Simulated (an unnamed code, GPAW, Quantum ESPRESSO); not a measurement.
# HgSe: valence-band photoemission

Wanted: projected DOS of HgSe, weighted into photoemission and X-ray emission spectra, at several levels of theory. Spin–orbit coupling is left out of the bands throughout.

Calculated with the unnamed code, Quantum ESPRESSO 7.5 and GPAW 26.7.0; DFT, LDA, plane-wave PAW, default files, scalar-relativistic, in the first sound run; inputs show where later runs differ.

Report form: the programs' logs are mostly left out.

### 1. Starting point

Symmetry: F-43m, No. 216, cubic system. Conventional cell: a = 6.078 Å, b = 6.078 Å, c = 6.078 Å, α = 90.00°, β = 90.00°, γ = 90.00°. Nearest to Hg lie 4 Se at 2.63 Å. Nearest to Se lie 4 Hg at 2.63 Å. Farther neighbours and most contacts between anions are not listed.

### 2. The base run

First the ground state, then the DOS by atom and shell, which the cross sections turn into spectra. The DOS is taken on a denser mesh than the density.

File input.yaml:

```yaml
crystal:
  lattice:
    - [0.0, 3.039, 3.039]
    - [3.039, 0.0, 3.039]
    - [3.039, 3.039, 0.0]
  atoms:
    - { symbol: Hg, position: [0.0, 0.0, 0.0] }
    - { symbol: Se, position: [0.75, 0.75, 0.75] }
kpoints:
  mp_grid: { grid: [8, 8, 8] }
  band_path:
    path:
      - [[0.0, 0.0, 0.0], [-0.5, -0.5, 0.0], [-0.375, -0.375, 0.25]]
      - [[-0.375, 0.0, 0.375], [0.0, 0.0, 0.0], [0.0, 0.0, 0.5], [-0.5, -0.25, 0.25], [-0.5, -0.5, 0.0]]
    npoints: 15
scf:
  occupations: { method: fermi_dirac, width: 0.02 }
  n_extra_bands: 8
hamiltonian:
  xc: lda
  pseudopotentials: { kind: paw }
output:
  forces: true
  stress: true
  dos:
    projected: true
    de: 0.05
    e_range: [-30, 12]
    nscf_kmesh: { grid: [14, 14, 14] }
  fatbands: true
  write_density: true
  write_potential: true
  elf: true
  volumetric_format: npy
```

On the command line:

```bash
dft run input.yaml --threads 4 --pin off --max-ram 8192MiB --backend cpu --events-out ev --progress --plain --runs-dir out
```

Run time: 4.6 s. Hardware: 4 threads of Arm Neoverse V2, shared host; peak memory 0.37 GiB.

Numbers from this step:

* free energy: -18906.0572 eV
* energy at zero smearing: -18906.0572 eV
* Fermi energy: 8.580 eV
* symmetry operations: 24
* pressure: -0.4089 GPa
* zero of energy: Fermi level
* share of occupied states in no projected shell: 0.0123 of the occupied states in the window
* DOS at the Fermi level: 0.0136 states/eV/cell

Electronic bands along the path, in eV, zero at the Fermi level; # counts the bands kept:

| point | #5 | #6 | #7 | #8 | #9 | #10 | #11 | #12 |
| --- | --- | --- | --- | --- | --- | --- | --- | --- |
| Γ | -6.46 | -1.18 | -0.02 | -0.02 | -0.02 | 5.37 | 5.37 | 5.37 |
| 0.53 of the way | -6.39 | -3.46 | -1.42 | -1.42 | 2.26 | 3.30 | 7.31 | 7.31 |
| X | -6.10 | -5.18 | -2.36 | -2.36 | 2.65 | 2.78 | 8.18 | 9.68 |
| 0.47 of the way | -6.03 | -5.24 | -2.59 | -2.26 | 2.72 | 3.21 | 7.98 | 9.11 |
| U | -5.94 | -5.35 | -2.97 | -1.93 | 2.79 | 4.31 | 7.70 | 8.10 |
| jump to K | -5.94 | -5.35 | -2.97 | -1.93 | 2.79 | 4.31 | 7.70 | 8.10 |
| 0.47 of the way | -6.40 | -3.87 | -1.90 | -0.66 | 1.92 | 5.11 | 5.75 | 6.26 |
| Γ | -6.46 | -1.18 | -0.02 | -0.02 | -0.02 | 5.37 | 5.37 | 5.37 |
| 0.47 of the way | -6.46 | -3.17 | -0.49 | -0.49 | 0.87 | 5.07 | 5.93 | 5.93 |
| L | -6.14 | -5.63 | -1.01 | -1.01 | 0.93 | 6.14 | 6.14 | 6.75 |
| 0.53 of the way | -6.07 | -5.35 | -2.53 | -1.62 | 2.64 | 5.07 | 6.08 | 7.75 |
| W | -5.84 | -5.40 | -2.82 | -2.48 | 3.52 | 4.95 | 5.89 | 7.24 |
| 0.47 of the way | -5.95 | -5.30 | -2.62 | -2.43 | 3.10 | 3.61 | 7.68 | 7.71 |
| X | -6.10 | -5.18 | -2.36 | -2.36 | 2.65 | 2.78 | 8.18 | 9.68 |

Of the projections kept (Hg s, Hg d, Se s, Se p, not projected), the largest for each band there; the rest of the weight can lie on other orbitals:

| point | #5 | #6 | #7 | #8 | #9 | #10 | #11 | #12 |
| --- | --- | --- | --- | --- | --- | --- | --- | --- |
| Γ | Hg d 1.00 | Hg s 0.74 | Se p 0.85 | Se p 0.85 | Se p 0.85 | not projected 0.99 | not projected 0.99 | not projected 0.99 |
| X | Hg d 0.92 | Hg s 0.41 | Se p 0.89 | Se p 0.89 | Se p 0.42 | not projected 0.98 | not projected 0.86 | not projected 0.97 |
| U | Hg d 0.88 | Se p 0.42 | Se p 0.85 | Se p 0.87 | Hg s 0.35 | not projected 0.73 | not projected 0.96 | not projected 0.97 |
| K | Hg d 0.88 | Se p 0.42 | Se p 0.85 | Se p 0.87 | Hg s 0.35 | not projected 0.73 | not projected 0.96 | not projected 0.97 |
| Γ | Hg d 1.00 | Hg s 0.74 | Se p 0.85 | Se p 0.85 | Se p 0.85 | not projected 0.99 | not projected 0.99 | not projected 0.99 |
| L | Hg d 0.92 | Se p 0.63 | Se p 0.85 | Se p 0.85 | Hg s 0.51 | not projected 0.97 | not projected 0.97 | not projected 0.90 |

The DOS has structure finer than the step of the table below, so its rows give means over 1 eV, whole bins alone (the curve runs from -15.0 to 10.7 eV). Peaks (eV: height): total -13.0: 6.86, -7.0: 19.4, -6.4: 22.2, -5.3: 2.82; Hg 5d -7.0: 16.4, -6.4: 21.9; Se 4p -7.0: 2.58, -5.3: 1.21, -2.8: 1.59, -2.2: 1.66; Hg 6s -13.1: 0.348, -7.0: 0.343, -5.3: 0.987, 2.8: 0.866; Se 4s -13.0: 6.09.

* holds the states left over by the projection beside any projected weight of its own. DOS against E, zero at the Fermi level; means over each step; values in states/eV/cell:

| E (eV) | total | Hg 5d | Se 4p | Hg 6s | Se 4s | Hg 6p* |
| --- | --- | --- | --- | --- | --- | --- |
| -14 | 0.0326 | 2.7e-4 | 5.7e-5 | 0.00740 | 0.0248 | 6.1e-6 |
| -13 | 1.97 | 0.110 | 0.00336 | 0.137 | 1.71 | 0.00156 |
| -12 | 0 | 0 | 0 | 0 | 0 | 0 |
| -11 | 0 | 0 | 0 | 0 | 0 | 0 |
| -10 | 0 | 0 | 0 | 0 | 0 | 0 |
| -9 | 0 | 0 | 0 | 0 | 0 | 0 |
| -8 | 0 | 0 | 0 | 0 | 0 | 0 |
| -7 | 6.30 | 5.50 | 0.672 | 0.115 | 0.00327 | 0.0114 |
| -6 | 3.72 | 3.48 | 0.0957 | 0.0918 | 0.0436 | 0.00741 |
| -5 | 1.30 | 0.288 | 0.520 | 0.413 | 0.0608 | 0.0155 |
| -4 | 0.437 | 0.103 | 0.160 | 0.122 | 0.0430 | 0.00878 |
| -3 | 0.854 | 0.0974 | 0.623 | 0.0670 | 0.0268 | 0.0401 |
| -2 | 1.86 | 0.193 | 1.51 | 0.0477 | 0.0159 | 0.0880 |
| -1 | 1.37 | 0.158 | 1.14 | 0.0116 | 0.00315 | 0.0591 |
| 0 | 0.175 | 0.0221 | 0.144 | 0.00330 | 7.7e-4 | 0.00460 |
| 1 | 0.299 | 0.00584 | 0.122 | 0.127 | 0.0181 | 0.0260 |
| 2 | 0.750 | 0.00772 | 0.301 | 0.335 | 0.0286 | 0.0781 |
| 3 | 1.10 | 0.00898 | 0.386 | 0.403 | 0.0118 | 0.294 |
| 4 | 0.567 | 0.00237 | 0.0378 | 0.0209 | 8.9e-4 | 0.505 |
| 5 | 1.14 | 0.00436 | 0.0621 | 0.0257 | 6.9e-4 | 1.05 |
| 6 | 1.93 | 0.00504 | 0.0597 | 0.0206 | 7.1e-4 | 1.84 |
| 7 | 1.21 | 0.00321 | 0.0344 | 0.0142 | 4.2e-4 | 1.16 |
| 8 | 0.952 | 0.00211 | 0.0204 | 0.0124 | 2.1e-4 | 0.917 |
| 9 | 1.66 | 0.00192 | 0.0224 | 0.0118 | 7.4e-4 | 1.62 |
| 10 | 0.761 | 6.4e-4 | 0.00433 | 0.00162 | 4.8e-4 | 0.754 |

This run's widths, added to any smearing of the DOS itself: Gaussian 0.6 eV, Lorentzian 0.05 eV plus 0.05 an eV of depth. Intensity against binding energy, zero at the Fermi level; values in % of the maximum within 13 eV:

| binding energy (eV) | 21.2 eV | 100 eV | 1486.7 eV | 2984.3 eV | 5950 eV |
| --- | --- | --- | --- | --- | --- |
| -1 | 0.387 | 0.223 | 0.251 | 0.242 | 0.243 |
| 0 | 2.99 | 0.892 | 1.20 | 1.07 | 1.02 |
| 1 | 21.5 | 5.23 | 7.60 | 6.59 | 6.20 |
| 2 | 27.1 | 6.53 | 9.58 | 8.33 | 7.93 |
| 3 | 12.2 | 3.74 | 5.10 | 4.63 | 4.61 |
| 4 | 6.28 | 3.84 | 4.43 | 4.37 | 4.66 |
| 5 | 15.1 | 9.41 | 10.7 | 10.6 | 11.2 |
| 6 | 46.3 | 46.9 | 47.0 | 47.0 | 47.3 |
| 7 | 87.0 | 84.4 | 84.8 | 84.6 | 84.5 |
| 8 | 7.82 | 7.55 | 7.61 | 7.60 | 7.62 |
| 9 | 1.99 | 1.97 | 2.01 | 2.01 | 2.04 |
| 10 | 0.938 | 1.01 | 1.06 | 1.07 | 1.13 |
| 11 | 0.551 | 0.790 | 0.871 | 0.900 | 1.03 |
| 12 | - | 1.41 | 1.71 | 1.82 | 2.32 |
| 13 | - | 6.70 | 8.51 | 9.24 | 12.3 |
| 14 | - | 1.69 | 2.13 | 2.31 | 3.05 |
| 15 | - | 0.460 | 0.554 | 0.591 | 0.747 |

Maxima picked by a test of local sharpness, so broad peaks and shoulders can be missing; peaks within 0.45 eV of a curve's cut are left out. Valence peaks, by row:

| photon energy (eV) | binding energy (eV) | height (% of the maximum within 13 eV) | main shell | its share (%) |
| --- | --- | --- | --- | --- |
| 21.2 | 6.7 | 100 | Hg 5d | 91.65 |
| 21.2 | 1.8 | 27.41 | Se 4p | 87.08 |
| 100 | 13.05 | 6.812 | Se 4s | 77.75 |
| 100 | 6.65 | 100 | Hg 5d | 98.87 |
| 1487 | 13.05 | 8.65 | Se 4s | 81.38 |
| 1487 | 6.65 | 100 | Hg 5d | 97.71 |
| 2984 | 13.05 | 9.394 | Se 4s | 82.24 |
| 2984 | 6.65 | 100 | Hg 5d | 98.04 |
| 5950 | 13.05 | 12.52 | Se 4s | 85.35 |
| 5950 | 6.65 | 100 | Hg 5d | 97.92 |

Shapes are the site's partial DOS without matrix elements, which overweights lines from ligand s bands. The intensity by emission energy less the core level's binding energy, zero at the Fermi level; read off at these points; values in % of the unpolarised maximum:

| emission energy less the core level's binding energy (eV) | Se K-beta valence | Se L3-N1 |
| --- | --- | --- |
| -15.00 | 2.10 | 19.7 |
| -14.50 | 2.33 | 32.5 |
| -14.00 | 2.59 | 56.1 |
| -13.50 | 2.89 | 87.0 |
| -13.12 | 3.15 | 99.8 |
| -13.00 | 3.24 | 99.3 |
| -12.50 | 3.65 | 77.1 |
| -12.00 | 4.14 | 46.7 |
| -11.50 | 4.76 | 27.2 |
| -11.00 | 5.57 | 16.9 |
| -10.50 | 6.64 | 11.5 |
| -10.00 | 8.08 | 8.28 |
| -9.50 | 10.1 | 6.32 |
| -9.00 | 13.0 | 5.07 |
| -8.50 | 17.3 | 4.29 |
| -8.00 | 23.2 | 3.89 |
| -7.50 | 30.1 | 3.92 |
| -7.00 | 36.0 | 4.57 |
| -6.50 | 39.4 | 5.84 |
| -6.00 | 41.3 | 6.99 |
| -5.50 | 43.5 | 7.66 |
| -5.00 | 46.1 | 8.11 |
| -4.50 | 49.0 | 7.89 |
| -4.00 | 54.0 | 7.10 |
| -3.50 | 63.5 | 6.11 |
| -3.00 | 77.4 | 5.16 |
| -2.50 | 91.3 | 4.27 |
| -2.00 | 99.4 | 3.38 |
| -1.82 | 100.0 | 3.06 |
| -1.50 | 97.6 | 2.51 |
| -1.00 | 86.1 | 1.78 |
| -0.50 | 68.4 | 1.28 |
| 0.00 | 50.2 | 0.976 |
| 0.50 | 35.5 | 0.791 |
| 1.00 | 25.3 | 0.673 |

Shapes are the site's partial DOS without matrix elements, which overweights lines from ligand s bands. Emission peaks, by row:

| line | energy (eV) | height (%) |
| --- | --- | --- |
| Se K-beta valence | -1.85 | 100 |
| Se L3-N1 | -13.1 | 100 |

Valence density in the ac plane of a cell with a along [110], b along [-110] and c along [001] of the cube at fractional y = 0.000, with atoms of Hg and Se within 0.2 Å of it. It is the smooth field of the valence electrons, not physical close to the nuclei.

Ten steps, logarithmic in the rise over the least value, from '0' (0 e/Å³) to '9' (31 e/Å³), each cell a mean:
```
864100001257864100001257
542100000135542100000135
221000000012221000000012
000000000000000000000000
000000000000000000000000
000000000000000000000000
000000000000000000000000
000000000000000000000000
000001110000000001110000
000012221000000012221000
000136642100000136642100
001259973100001259973100
111248963111111248963111
432124432123432124432123
753111211246753111211246
874110001368874110001368
```
Columns run along a (8.6 Å), rows up along c (6.1 Å), edges of the conventional cell, whose origin can differ from the input's. Atoms in or near the plane, at fractional coordinates: Hg at (0.50, 0.00), Hg at (0.00, 0.00), Se at (0.75, 0.25), Se at (0.25, 0.25).

ELF in the ac plane of a cell with a along [110], b along [-110] and c along [001] of the cube at fractional y = 0.000, with atoms of Hg and Se within 0.2 Å of it. It is the smooth field of the valence electrons, not physical close to the nuclei.

Values, 9 rows by 16 columns, each cell a mean:
```
0.54 0.43 0.27 0.13 0.12 0.22 0.38 0.51 0.54 0.43 0.27 0.13 0.12 0.22 0.38 0.51
0.31 0.27 0.16 0.04 0.02 0.12 0.25 0.30 0.31 0.27 0.16 0.04 0.02 0.12 0.25 0.30
0.11 0.08 0.03 0.01 0.01 0.02 0.06 0.10 0.11 0.08 0.03 0.01 0.01 0.02 0.06 0.10
0.02 0.02 0.03 0.05 0.06 0.03 0.02 0.02 0.02 0.02 0.03 0.05 0.06 0.03 0.02 0.02
0.01 0.06 0.23 0.40 0.43 0.29 0.10 0.02 0.01 0.06 0.23 0.40 0.43 0.29 0.10 0.02
0.05 0.28 0.63 0.73 0.72 0.69 0.41 0.08 0.05 0.28 0.63 0.73 0.72 0.69 0.41 0.08
0.16 0.40 0.74 0.48 0.34 0.73 0.54 0.19 0.16 0.40 0.74 0.48 0.34 0.73 0.54 0.19
0.36 0.30 0.62 0.71 0.67 0.71 0.36 0.33 0.36 0.30 0.62 0.71 0.67 0.71 0.36 0.33
0.60 0.41 0.30 0.51 0.55 0.35 0.35 0.55 0.60 0.41 0.30 0.51 0.55 0.35 0.35 0.55
```
Columns run along a (8.6 Å), rows up along c (6.1 Å), edges of the conventional cell, whose origin can differ from the input's. Atoms in or near the plane, at fractional coordinates: Hg at (0.50, 0.00), Hg at (0.00, 0.00), Se at (0.75, 0.25), Se at (0.25, 0.25).

Electrostatic potential energy in the ac plane of a cell with a along [110], b along [-110] and c along [001] of the cube at fractional y = 0.000, with atoms of Hg and Se within 0.2 Å of it. With pseudopotentials it is smooth inside the atoms' cores, unlike the true potential.

Ten even steps from '_' (-37 eV) to '@' (13 eV), each cell a mean:
```
____==%%@@@@@@@@@@**..______==%%@@@@@@@@@@**..__
..--**@@@@@@@@@@@@%%==....--**@@@@@@@@@@@@%%==..
**##%%@@@@@@@@@@@@@@%%##**##%%@@@@@@@@@@@@@@%%##
@@@@@@@@@@@@@@@@@@@@@@@@@@@@@@@@@@@@@@@@@@@@@@@@
@@@@@@@@@@@@@@@@@@@@@@@@@@@@@@@@@@@@@@@@@@@@@@@@
@@@@@@@@@@@@@@@@@@@@@@@@@@@@@@@@@@@@@@@@@@@@@@@@
@@@@@@@@@@@@@@@@@@@@@@@@@@@@@@@@@@@@@@@@@@@@@@@@
@@@@@@@@@@@@@@@@@@@@@@@@@@@@@@@@@@@@@@@@@@@@@@@@
@@@@@@@@@@@@%%@@@@@@@@@@@@@@@@@@@@@@%%@@@@@@@@@@
@@@@@@@@##**++**%%@@@@@@@@@@@@@@##**++**%%@@@@@@
@@@@@@%%++++**++**@@@@@@@@@@@@%%++++**++**@@@@@@
@@@@@@**++####**++%%@@@@@@@@@@**++####**++%%@@@@
%%%%%%##++**##++++%%@@%%%%%%%%##++**##++++%%@@%%
==++%%%%**++++++##%%##====++%%%%**++++++##%%##==
__..++%%%%####%%%%##::____..++%%%%####%%%%##::__
____--%%@@@@@@@@%%**________--%%@@@@@@@@%%**____
```
Columns run along a (8.6 Å; values clipped at the 3rd and 97th percentile), rows up along c (6.1 Å), edges of the conventional cell, whose origin can differ from the input's. Atoms in or near the plane, at fractional coordinates: Hg at (0.50, 0.00), Hg at (0.00, 0.00), Se at (0.75, 0.25), Se at (0.25, 0.25).

Recipe: projected DOS times atomic cross section and asymmetry factor (linear light, 54.7° from the polarisation), occupied states only, Fermi edge at 300 K, a Lorentzian width of 0.05 eV growing by 0.05 eV per eV of binding energy, and a resolution of 0.6 eV. Curves are cut 10 eV under the photon energy, above any shell that the free atom's threshold puts out of reach, or at the lower edge of the window: 11.2 eV at 21.2 eV, 15.1 eV at 100 eV, 15.1 eV at 1486.7 eV, 15.1 eV at 2984.3 eV and 15.1 eV at 5950 eV. A star in tables and legends marks shells that hold the states left over by the projection (1.2 % of the filled ones), a stand-in for orbitals that the files don't project on. Matrix elements of the solid and inelastic losses aren't modelled, nor non-dipole terms, which matter above 3 keV.

How the area divides among the shells (%):

| shell | 21.2 eV | 100 eV | 1486.7 eV | 2984.3 eV | 5950 eV |
| --- | --- | --- | --- | --- | --- |
| Hg 6s | 0.4 | 0.4 | 1.0 | 1.3 | 2.3 |
| Hg 5d | 65.3 | 89.5 | 82.9 | 84.0 | 81.8 |
| Se 4s | 0.0 | 4.9 | 6.1 | 6.8 | 9.2 |
| Se 4p | 34.1 | 5.2 | 9.9 | 7.8 | 6.6 |

The DOS rests on a finite mesh, so a small value at the Fermi level is uncertain. At the Fermi level the DOS is 0.01 states/eV a cell, a small value.

### 3. Quantum ESPRESSO: self-consistent run

This step: DFT, LDA, plane waves, ultrasoft GBRV pseudopotentials, scalar-relativistic (Quantum ESPRESSO 7.5).

The main run's cell is run in Quantum ESPRESSO, with other potentials, to see which digits hang on the program.

File scf.in:

```
&control
  calculation = 'scf'
  prefix = 'pes'
  outdir = './tmp'
  pseudo_dir = './pp'
  tprnfor = .true.
  tstress = .true.
/
&system
  ibrav = 0
  nat = 2
  ntyp = 2
  ecutwfc = 40.0
  ecutrho = 200.0
  occupations = 'smearing'
  nbnd = 17
  smearing = 'fd'
  degauss = 0.00147
/
&electrons
  conv_thr = 2e-09
  mixing_beta = 0.5
  electron_maxstep = 120
/
ATOMIC_SPECIES
Hg 200.5920 hg_lda_v1.uspp.F.UPF
Se 78.9710 se_lda_v1.uspp.F.UPF
CELL_PARAMETERS angstrom
 0.000000000 3.039000000 3.039000000
 3.039000000 0.000000000 3.039000000
 3.039000000 3.039000000 0.000000000
ATOMIC_POSITIONS crystal
Hg 0.000000000 0.000000000 0.000000000
Se 0.750000000 0.750000000 0.750000000
K_POINTS automatic
8 8 8 0 0 0
```

On the command line:

```bash
OMP_NUM_THREADS=1 mpirun -n 4 pw.x -nk 4 -in scf.in > scf.out
```

Numbers from this step:

- free energy: -2050.7560 eV
- Fermi energy: 6.117 eV
- pressure: -0.2120 GPa

The run ends at a pressure of -0.21 GPa.

### 4. Quantum ESPRESSO: denser mesh

The levels for the density of states are solved on the fixed potential, without another SCF cycle.

nscf.in, as its differences from scf.in of step 3:

```diff
@@ -1,3 +1,3 @@
 &control
-  calculation = 'scf'
+  calculation = 'nscf'
   prefix = 'pes'
@@ -5,4 +5,3 @@
   pseudo_dir = './pp'
-  tprnfor = .true.
-  tstress = .true.
+  verbosity = 'high'
 /
@@ -23,2 +22,3 @@
   electron_maxstep = 120
+  diago_full_acc = .true.
 /
@@ -35,2 +35,2 @@
 K_POINTS automatic
-8 8 8 0 0 0
+12 12 12 0 0 0
```

On the command line:

```bash
OMP_NUM_THREADS=1 mpirun -n 4 pw.x -nk 4 -in nscf.in > nscf.out
```

Numbers from this step:

| Quantity | Value |
| --- | --- |
| Fermi energy | 6.122 eV |

(Continued in part 2 of 2.)

[Logs are printed without paths, hosts, clocks, repeated set-up lines and the standing remarks that a program may print on its own settings, such as how far it seeks lower states.]

[Hosts, paths, dates, database ids (printed as entryN), source tags and the programs' standing remarks are cut or masked in the printed files.]

[Maps of the electrostatic potential energy from the unnamed code leave out the sawtooth potential of an applied field or a dipole correction, so their vacuum need not be flat; work functions include it.]

[Peak lists hold at most the 14 tallest peaks of each spectrum; further lines can be left out.]
